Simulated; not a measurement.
# RbH: photoexcited carriers and the lattice, part 2 of 3

Wanted: the softening of RbH under strong photoexcitation. The cell was relaxed beforehand at this level; its volume lies 11.9 % under that of the starting entry.

DFT LDA, scalar-relativistic, plane waves, PAW.

So far. Step 3 (Self-consistent run, excited electrons 0 e/cell): At this level the gap is 2.43 eV on the k-mesh of the self-consistent run, which can miss the band edges. The relaxed cell has a = 5.786 Å (conventional setting).

The database entry behind the starting cell differs from later determinations by our own check (0.1 to 0.3 % short, probably kX units), so it need not match the best structure at ambient conditions.

### 4. Phonons, excited electrons 0 e/cell

Small displacements give forces, and their differences give the force constants; the supercell sets the range that they can have.

Input file input.yaml:

```yaml
crystal:
  lattice:
    - [0.0, 2.8931946418, 2.8931946418]
    - [2.8931946418, 0.0, 2.8931946418]
    - [2.8931946418, 2.8931946418, 0.0]
  atoms:
    - { symbol: Rb, position: [0.0, 0.0, 0.0] }
    - { symbol: H, position: [0.5, 0.5, 0.5] }
kpoints:
  mp_grid: { grid: [10, 10, 10] }
hamiltonian:
  xc: lda
scf:
  occupations: { method: fermi_dirac, width: 0.026 }
  n_extra_bands: 8
output:
  eigenvalues: true
phonons:
  method: fd
  supercell: [2, 2, 2]
  temperatures: { t_max: 1000, t_step: 50 }
  qpath:
    path:
      - [[0.0, 0.0, 0.0], [0.5, 0.0, 0.5], [0.625, 0.25, 0.625]]
      - [[0.375, 0.375, 0.75], [0.0, 0.0, 0.0], [0.5, 0.5, 0.5], [0.5, 0.25, 0.75], [0.5, 0.0, 0.5]]
    npoints: 10
```

On the command line:

```sh
> dft run input.yaml --threads 4 --pin off --max-ram 8192MiB --backend cpu --events-out ev --progress --plain --runs-dir out
```

Numbers of over 12 decimals in the logs are rounded to 6 here.

What it wrote:

```text
[...]
Crystal: 16 atoms, lattice volume = 387.483 Å³
Basis set: ecut = 420 eV, 7631 PW (Γ)
Bands: 104, of which v1, the nominal top of the filled ones, is band 40 counted from 1 (39 counted from 0)
Symmetry: 384 space group operations
k-points: 10 of 125
[...]
SCF iter   1: F=—  HF=-25494.280369 eV  |F-HF|=—  |Δ(HF+E_count)|=         —  Δρ=1.29e-7  dr2=1.95e-11  ethr=1.00e-12  ⟨swp⟩=3.0  Hψ=2151  notcnv=0  defer=2
[...]
SCF iter   2: F=-25494.280369 eV  HF=-25494.280369 eV  |F-HF|=7.28e-12  |Δ(HF+E_count)|=  3.64e-12  Δρ=6.43e-8  dr2=4.41e-12  ethr=1.00e-12  ⟨swp⟩=3.6  Hψ=1936  notcnv=0
SCF 1 converged in 2 iterations: F = -25494.280369 eV  dr2 = 4.41e-12
[...]
Crystal: 2 atoms, lattice volume = 48.435 Å³
Basis set: ecut = 420 eV, 941 PW (Γ), exchange–correlation on 60×60×60 points (8 copies of the dense FFT grid, shifted against one another)
Bands: 13, of which v1, the nominal top of the filled ones, is band 5 counted from 1 (4 counted from 0)
Symmetry: 48 space group operations
k-points: 47 of 1000
[...]
SCF iter   1: F=—  HF=-3186.785046 eV  |F-HF|=—  |Δ(HF+E_count)|=         —  Δρ=5.28e-7  dr2=5.05e-11  ethr=4.60e-7  ⟨swp⟩=3.2  Hψ=6246  notcnv=0
eigensolver tolerance schedule: the retry pair's looser diagonalisation over-reported the residual by 911523.55 of it (diagonalisation noise at an unbounded share of the residual, at the tolerance the schedule requests for it); recorded, not acted on — ethr = c·dr2/N_el stays at c = 1.0e-1
[...]
SCF iter   2: F=-3186.785046 eV  HF=-3186.785046 eV  |F-HF|=7.28e-12  |Δ(HF+E_count)|=   4.29e-9  Δρ=2.87e-7  dr2=2.10e-11  ethr=1.00e-12  ⟨swp⟩=7.5  Hψ=2878  notcnv=0
SCF 2 converged in 2 iterations: F = -3186.785046 eV  dr2 = 2.10e-11
[...]
k-points: 102 of 1000 (irreducible under 8 space group operations, time reversal used)
[...]
SCF iter   3: F=-3186.785046 eV  HF=-3186.785046 eV  |F-HF|=1.77e-11  |Δ(HF+E_count)|=  2.05e-11  Δρ=3.04e-7  dr2=3.39e-11  ethr=1.00e-12  ⟨swp⟩=1.0  Hψ=2854  notcnv=0
SCF 3 converged in 3 iterations: F = -3186.785046 eV  dr2 = 3.39e-11
NSCF: frozen V_eff on 2 k-points
DFPT response loops at Γ: preconditioner auto → none (the input reference at scf.mixing.eps_inf says where Resta's filter doesn't serve); β = 0.50; Broyden in place of MSR1
Symmetry: 8 space group operations
k-points: 18 of 125 (time reversal used)
[...]
SCF iter   6: F=-25494.280364 eV  HF=-25494.280364 eV  |F-HF|=0.00e0  |Δ(HF+E_count)|=  1.46e-11  Δρ=7.16e-9  dr2=4.33e-13  ethr=1.00e-12  ⟨swp⟩=5.0  Hψ=4456  notcnv=0
SCF 4 converged in 6 iterations: F = -25494.280364 eV  dr2 = 4.33e-13
[...]
SCF iter   6: F=-25494.280365 eV  HF=-25494.280365 eV  |F-HF|=1.46e-11  |Δ(HF+E_count)|=  3.64e-12  Δρ=2.53e-8  dr2=1.77e-12  ethr=1.00e-12  ⟨swp⟩=5.7  Hψ=4852  notcnv=0
SCF 5 converged in 6 iterations: F = -25494.280365 eV  dr2 = 1.77e-12
[...]
SCF converged after 2 iterations
Free energy (F): -25494.280369 eV
[...]
Internal energy: -25494.280369 eV  (E = F + TS)
E sigma→0 (E₀):  -25494.280369 eV
Fermi energy:    4.101343 eV
[...]
--- Band table (eV; the first three rows and the last of 10) ---
  k-point 0: bands = [... 36 lower, 2.8877, 2.8877, 2.8877, 2.8877, 5.3135, 5.3135, 5.3135, 5.3135, ... 60 higher]
  k-point 1: bands = [... 36 lower, 2.5605, 2.7656, 2.7656, 2.7656, 5.5646, 5.5646, 5.5646, 5.7314, ... 60 higher]
  k-point 2: bands = [... 36 lower, 2.1474, 2.4747, 2.4747, 2.4747, 6.2154, 6.2154, 6.2154, 6.6766, ... 60 higher]
  k-point 9: bands = [... 36 lower, 2.2918, 2.3296, 2.4681, 2.4681, 6.5471, 6.5471, 6.8770, 6.8770, ... 60 higher]
--- Phonons: 2 displaced members + reference (amplitude 0.0025 Å, Σ member SCF iterations 12) ---
  symmetry images taken by strict's conditions (phonons.symmetry_images: auto; settled by no image being taken that strict refuses); asymmetry of the core-correction force 4.2e-15 eV/Å at the most on a site, 3.0e-14 eV/Å summed over every site of the supercell
  ASR residual: 3.678e-5 → 0.000e0 eV/Å²; symmetrization residual: 4.326e-5 eV/Å²
  largest component of a force at the reference: 1.3e-29 eV/Å
  ASR residual per site (eV/Å²): 2.53e-5 3.68e-5
  Γ frequencies (cm⁻¹): 0.00 0.00 0.00 481.99 481.99 481.99
  Unit cell's response to a homogeneous field, on a k mesh of 10×10×10: 1 representative field direction (Σ response iterations 6)
  ε∞ (high-frequency dielectric tensor):
        3.136740     0.000000    -0.000000
        0.000000     3.136740     0.000000
        0.000000     0.000000     3.136740
  ε⁰ (static dielectric tensor): not given — the deck does not say what the cell's rigid motions are, and on a molecule in a box or a wire the rigid rotations would enter the sum over the modes at Γ. For a crystal or a slab, whose only rigid motions are the translations, set phonons.rigid_motions: translations.
  Born effective charges Z* (e; rows j = field, columns β = displacement):
    site 0:
         1.03092   -0.00000   -0.00000
         0.00000    1.03092    0.00000
         0.00000   -0.00000    1.03092
    site 1:
        -1.03092    0.00000    0.00000
        -0.00000   -1.03092   -0.00000
         0.00000    0.00000   -1.03092
  Z* charge neutrality: 4.197e-6 e pre-enforcement
  k-mesh period / interband length: 40.9 Å / 1.76 Å = 23.26 at k = (0.0000, 0.0000, -0.5000), direct gap 2.426 eV — 14 or more, which is no proof of convergence
  optical modes at Γ without the LO–TO term, one row a degenerate level:
      ω (cm⁻¹)  modes    IR ((D/Å)²/amu)
        481.99      3            73.8358
  optical modes at Γ + LO–TO along q̂ = [1.0000, 0.0000, 0.0000]:
      ω (cm⁻¹)  modes    IR ((D/Å)²/amu)
        481.99      2            49.2238
        760.15      1            24.6119
  optical modes at Γ + LO–TO along q̂ = [0.0000, 1.0000, 0.0000]:
      ω (cm⁻¹)  modes    IR ((D/Å)²/amu)
        481.99      2            49.2238
        760.15      1            24.6119
  optical modes at Γ + LO–TO along q̂ = [0.0000, 0.0000, 1.0000]:
      ω (cm⁻¹)  modes    IR ((D/Å)²/amu)
        481.99      2            49.2238
        760.15      1            24.6119
  density of states and harmonic sums: on the 18×18×18 q-mesh, interpolated from the force constants of a 2×2×2 supercell (with the dipole–dipole term)
  largest difference from the sums on the solved wave vectors: F 8.26e-2 eV, S 1.16e-4 and C_V 3.17e-5 eV/K
  zero-point energy: 0.122396 eV/cell   skipped modes (ω ≤ 0): 3   left out of the sums: 8.57e-5 of the cell's modes: C_V's classical limit lies that fraction below 3 k_B per atom; for a crystal, a wire or a layer, F and S can be off by more, and a phonons.interpolated_qmesh denser along its periods is the remedy for the sampling
```

It took 23 s on 4 threads of Arm Neoverse V1, shared host; peak memory 1.5 GiB.

This step gave:

```
free energy               : -25494.2804 eV
supercell atoms           : 16
Γ frequencies             : 0, 0, 0, 482.0, 482.0, 482.0 cm⁻¹ (negative: imaginary), no LO-TO term
ε static absent           : rigid_motions_undeclared
lowest on path            : 0 cm⁻¹
zero point energy         : 0.1224 eV/cell
point group               : m-3m
unstable on mesh          : no
share imaginary           : 0
highest frequency         : 760.1 cm⁻¹
mean frequency            : 329.1 cm⁻¹
phonon gap                : 95, 482 cm⁻¹, widest gap in the spectrum
Debye temperature moment2 : 791 K, from the second moment of the spectrum
log mean frequency        : 191.2 cm⁻¹
```

LO-TO term included. Phonon branches along the path, in cm⁻¹:

| point | branch 1 | branch 2 | branch 3 | branch 4 | branch 5 | branch 6 |
| --- | --- | --- | --- | --- | --- | --- |
| Γ | 0 | 0 | 0 | 482 | 482 | 760 |
| halfway | 38 | 38 | 78 | 530 | 530 | 708 |
| X | 51 | 51 | 92 | 526 | 526 | 609 |
| halfway | 53 | 59 | 90 | 528 | 547 | 608 |
| U | 56 | 74 | 83 | 533 | 599 | 604 |
| jump to K | 56 | 74 | 83 | 533 | 599 | 604 |
| halfway | 47 | 52 | 75 | 520 | 554 | 736 |
| Γ | 0 | 0 | 0 | 482 | 482 | 760 |
| halfway | 43 | 43 | 67 | 520 | 520 | 760 |
| L | 57 | 57 | 95 | 556 | 556 | 759 |
| halfway | 59 | 67 | 88 | 546 | 573 | 688 |
| W | 67 | 75 | 75 | 564 | 586 | 586 |
| halfway | 60 | 60 | 88 | 546 | 548 | 606 |
| X | 51 | 51 | 92 | 526 | 526 | 609 |

The phonon branches as a text plot (rows in cm⁻¹):

```
    744 |******                 *********************
    713 |      *               *                     *
    681 |       *           ***                       *
    649 |        *         *                           **
    618 |         *********                                  ****
    586 |                *******                      *******
    554 |              **       *             *****************
    523 |   ************************       ***                 **
    491 |***                      *********
    459 |
    428 |
    396 |
    364 |
    333 |
    301 |
    269 |
    238 |
    206 |
    174 |
    143 |
    111 |                                        **
     79 |    *********************          *****  **************
     48 |  **************************     ***************    ****
     16 |****                     *********
         Γ           X  U|K            Γ         L        W     X
```

Tetrahedra on 18 18 18, mean over bins of 10 cm⁻¹. Phonon density of states against wavenumber; read off at these points:

```
wavenumber (cm⁻¹)  phonon density of states (1/cm⁻¹/cell)
                5                                  1.2e-4
               35                                  0.0120
               55                                  0.0955
               85                                  0.0681
              105                                       0
              135                                       0
              165                                       0
              185                                       0
              215                                       0
              245                                       0
              265                                       0
              295                                       0
              315                                       0
              345                                       0
              375                                       0
              395                                       0
              425                                       0
              455                                       0
              475                                       0
              505                                 0.00471
              525                                  0.0146
              535                                  0.0503
              555                                  0.0229
              585                                  0.0111
              605                                 0.00433
              635                                 0.00495
              665                                 0.00535
              685                                 0.00577
              715                                 0.00669
              735                                 0.00776
              765                                  7.0e-5
```

The highest branch reaches 760 cm⁻¹ on this path, at Γ. No branch goes imaginary on this path.

### 5. Self-consistent run, excited carriers

input.yaml, the sections that differ from step 4:

```yaml
scf:
  occupations: { method: fermi_dirac, width: 0.026, conduction_electrons: 0.04 }
  n_extra_bands: 8
output:
  forces: true
  stress: true
  eigenvalues: true
  populations: true
# crystal, kpoints, hamiltonian: as in step 4
# phonons: removed
```

What it wrote:

```text
[...]
Crystal: 2 atoms, lattice volume = 48.435 Å³
Basis set: ecut = 420 eV, 941 PW (Γ)
Bands: 14, of which v1, the nominal top of the filled ones, is band 5 counted from 1 (4 counted from 0)
Symmetry: 48 space group operations
[...]
k-points: 47 of 1000
[...]
k-point 1: bands = [... 1 lower, -7.1246, -7.0501, -7.0501, 0.7010, 9.0112, 9.6184, 9.6184, 9.7826, ... 5 higher]
  k-point 2: bands = [... 1 lower, -7.3292, -7.0709, -7.0709, 1.1863, 7.8300, 9.6395, 9.6395, 9.7821, ... 5 higher]
  k-point 46: bands = [... 1 lower, -7.5562, -7.4304, -7.3174, 2.1437, 7.3561, 7.7866, 9.1583, 12.8673, ... 5 higher]
--- Löwdin populations: 2 sites ---
  site symbol       q [e]
     0     Rb      8.3932
     1      H      1.5429
  spilling = 0.006384 (of n_electrons = 10.000000)
[key lines of the parts left out:]
SCF converged after 6 iterations
Free energy (F): -3186.676654 eV
Fermi energy:    4.125388 (holes 2.684959, electrons 5.565817) eV
P = ⅓ Tr σ = -0.0839 GPa (-0.839 kbar)
```

Run time: 0.66 s. Hardware: 4 threads; peak memory 0.27 GiB; 2 s of CPU time.

### 6. Phonons, excited electrons 0.04 e/cell

input.yaml, the sections that differ from step 5:

```yaml
output:
  eigenvalues: true
phonons:
  method: fd
  supercell: [2, 2, 2]
  temperatures: { t_max: 1000, t_step: 50 }
  qpath:
    path:
      - [[0.0, 0.0, 0.0], [0.5, 0.0, 0.5], [0.625, 0.25, 0.625]]
      - [[0.375, 0.375, 0.75], [0.0, 0.0, 0.0], [0.5, 0.5, 0.5], [0.5, 0.25, 0.75], [0.5, 0.0, 0.5]]
    npoints: 10
# crystal, kpoints, hamiltonian, scf: as in step 5
```

What it wrote:

```text
[...]
Crystal: 2 atoms, lattice volume = 48.435 Å³
Basis set: ecut = 420 eV, 941 PW (Γ)
Bands: 14, of which v1, the nominal top of the filled ones, is band 5 counted from 1 (4 counted from 0)
Symmetry: 48 space group operations
k-points: 47 of 1000
[...]
SCF iter   1: F=—  HF=-3187.056924 eV  |F-HF|=—  |Δ(HF+E_count)|=         —  Δρ=3.55e-2  dr2=1.02e0  ethr=3.10e-3  ⟨swp⟩=7.5  Hψ=4355  notcnv=0
[...]
k-point 9: bands = [... 1 lower, -23.1908, -23.1908, -23.1841, -23.1660, -23.1660, -23.1619, -23.1592, -7.6216, ... 103 higher]
[...]
ASR residual: 1.558e-6 → 0.000e0 eV/Å²; symmetrization residual: 3.084e-5 eV/Å²
  largest component of a force at the reference: 1.8e-29 eV/Å
  ASR residual per site (eV/Å²): 1.56e-6 1.51e-6
  Γ frequencies (cm⁻¹): 0.00 0.00 0.00 497.00 497.00 497.00
[...]
[key lines of the parts left out:]
SCF converged after 2 iterations
Free energy (F): -25493.413230 eV
Fermi energy:    4.125451 (holes 2.685002, electrons 5.565900) eV
```

Run time: 22 s. Hardware: 4 threads; peak memory 1.5 GiB; 88 s of CPU time.

No LO-TO term. Phonon branches along the path, in cm⁻¹:

| point | branch 1 | branch 2 | branch 3 | branch 4 | branch 5 | branch 6 |
| --- | --- | --- | --- | --- | --- | --- |
| Γ | 0 | 0 | 0 | 497 | 497 | 497 |
| halfway | 40 | 40 | 75 | 535 | 535 | 570 |
| X | 50 | 50 | 93 | 513 | 513 | 586 |
| halfway | 53 | 59 | 91 | 513 | 534 | 588 |
| U | 58 | 73 | 85 | 515 | 584 | 593 |
| jump to K | 58 | 73 | 85 | 515 | 584 | 593 |
| halfway | 49 | 50 | 76 | 510 | 562 | 624 |
| Γ | 0 | 0 | 0 | 497 | 497 | 497 |
| halfway | 41 | 41 | 70 | 521 | 521 | 620 |
| L | 58 | 58 | 94 | 543 | 543 | 723 |
| halfway | 61 | 69 | 88 | 529 | 561 | 665 |
| W | 68 | 77 | 77 | 540 | 578 | 578 |
| halfway | 60 | 61 | 89 | 527 | 539 | 589 |
| X | 50 | 50 | 93 | 513 | 513 | 586 |

The phonon branches as a text plot (rows in cm⁻¹):

```
    708 |                                      ******
    678 |                                     *      **
    648 |                   ****             *         *
    618 |                  *    *           *           *
    588 |       **************** *         *             ********
    558 |    ***        *       ****      *      ********  ***
    527 |  ********************   ***    * ****** ***************
    497 |***                   ************
    467 |
    437 |
    407 |
    377 |
    347 |
    316 |
    286 |
    256 |
    226 |
    196 |
    166 |
    136 |
    105 |         ******                        *****          **
     75 |    *****      **********          ****   ************
     45 |  **************************    *************        ***
     15 |****                       *******
         Γ           X  U|K            Γ         L        W     X
```

On this path the spectrum ends at 723 cm⁻¹ (at L). No branch goes imaginary on this path.

### 7. Self-consistent run, excited carriers

input.yaml, the sections that differ from step 6:

```yaml
scf:
  occupations: { method: fermi_dirac, width: 0.026, conduction_electrons: 0.12 }
  n_extra_bands: 8
output:
  forces: true
  stress: true
  eigenvalues: true
  populations: true
# crystal, kpoints, hamiltonian: as in step 6
# phonons: removed
```

What it wrote:

```text
[...]
Crystal: 2 atoms, lattice volume = 48.435 Å³
Basis set: ecut = 420 eV, 941 PW (Γ)
Bands: 14, of which v1, the nominal top of the filled ones, is band 5 counted from 1 (4 counted from 0)
Symmetry: 48 space group operations
[...]
k-points: 47 of 1000
[...]
k-point 1: bands = [... 1 lower, -7.1042, -7.0289, -7.0289, 0.6006, 8.9799, 9.6181, 9.6181, 9.6876, ... 5 higher]
  k-point 2: bands = [... 1 lower, -7.3108, -7.0497, -7.0497, 1.0814, 7.7832, 9.6342, 9.6342, 9.7131, ... 5 higher]
  k-point 46: bands = [... 1 lower, -7.5375, -7.4110, -7.2983, 2.0074, 7.3383, 7.7639, 9.1335, 12.8441, ... 5 higher]
--- Löwdin populations: 2 sites ---
  site symbol       q [e]
     0     Rb      8.4276
     1      H      1.4920
  spilling = 0.008040 (of n_electrons = 10.000000)
[key lines of the parts left out:]
SCF converged after 6 iterations
Free energy (F): -3186.430007 eV
Fermi energy:    4.105113 (holes 2.449568, electrons 5.760658) eV
P = ⅓ Tr σ = -0.1619 GPa (-1.619 kbar)
```

Elapsed: 0.67 s, on 4 threads; peak memory 0.27 GiB; 2.1 s of CPU time.

### 8. Phonons, excited electrons 0.12 e/cell

input.yaml, the sections that differ from step 7:

```yaml
output:
  eigenvalues: true
phonons:
  method: fd
  supercell: [2, 2, 2]
  temperatures: { t_max: 1000, t_step: 50 }
  qpath:
    path:
      - [[0.0, 0.0, 0.0], [0.5, 0.0, 0.5], [0.625, 0.25, 0.625]]
      - [[0.375, 0.375, 0.75], [0.0, 0.0, 0.0], [0.5, 0.5, 0.5], [0.5, 0.25, 0.75], [0.5, 0.0, 0.5]]
    npoints: 10
# crystal, kpoints, hamiltonian, scf: as in step 7
```

What it wrote:

```text
[...]
Crystal: 2 atoms, lattice volume = 48.435 Å³
Basis set: ecut = 420 eV, 941 PW (Γ)
Bands: 14, of which v1, the nominal top of the filled ones, is band 5 counted from 1 (4 counted from 0)
Symmetry: 48 space group operations
k-points: 47 of 1000
[...]
SCF iter   1: F=—  HF=-3186.729890 eV  |F-HF|=—  |Δ(HF+E_count)|=         —  Δρ=3.10e-2  dr2=7.91e-1  ethr=3.10e-3  ⟨swp⟩=7.5  Hψ=4355  notcnv=0
[...]
k-point 9: bands = [... 1 lower, -23.1699, -23.1699, -23.1632, -23.1450, -23.1450, -23.1409, -23.1382, -7.6049, ... 103 higher]
[...]
ASR residual: 4.737e-5 → 0.000e0 eV/Å²; symmetrization residual: 6.200e-5 eV/Å²
  largest component of a force at the reference: 2.0e-29 eV/Å
  ASR residual per site (eV/Å²): 4.74e-5 3.72e-5
  Γ frequencies (cm⁻¹): 0.00 0.00 0.00 516.72 516.72 516.72
[...]
[key lines of the parts left out:]
SCF converged after 2 iterations
Free energy (F): -25491.440059 eV
Fermi energy:    4.105223 (holes 2.449714, electrons 5.760731) eV
```

Elapsed: 24 s, on 4 threads; peak memory 1.5 GiB; 92 s of CPU time.

(Continued in part 3 of 3.)

[Launcher and loader lines and one remark on files are left out of these logs.]

[Logs are printed without paths, hosts, clocks, repeated set-up lines and the standing remarks that a program may print on its own settings, such as how far it seeks lower states.]

[Hosts, paths, dates, database ids (printed as entryN), source tags and the programs' standing remarks are cut or masked in the printed files.]
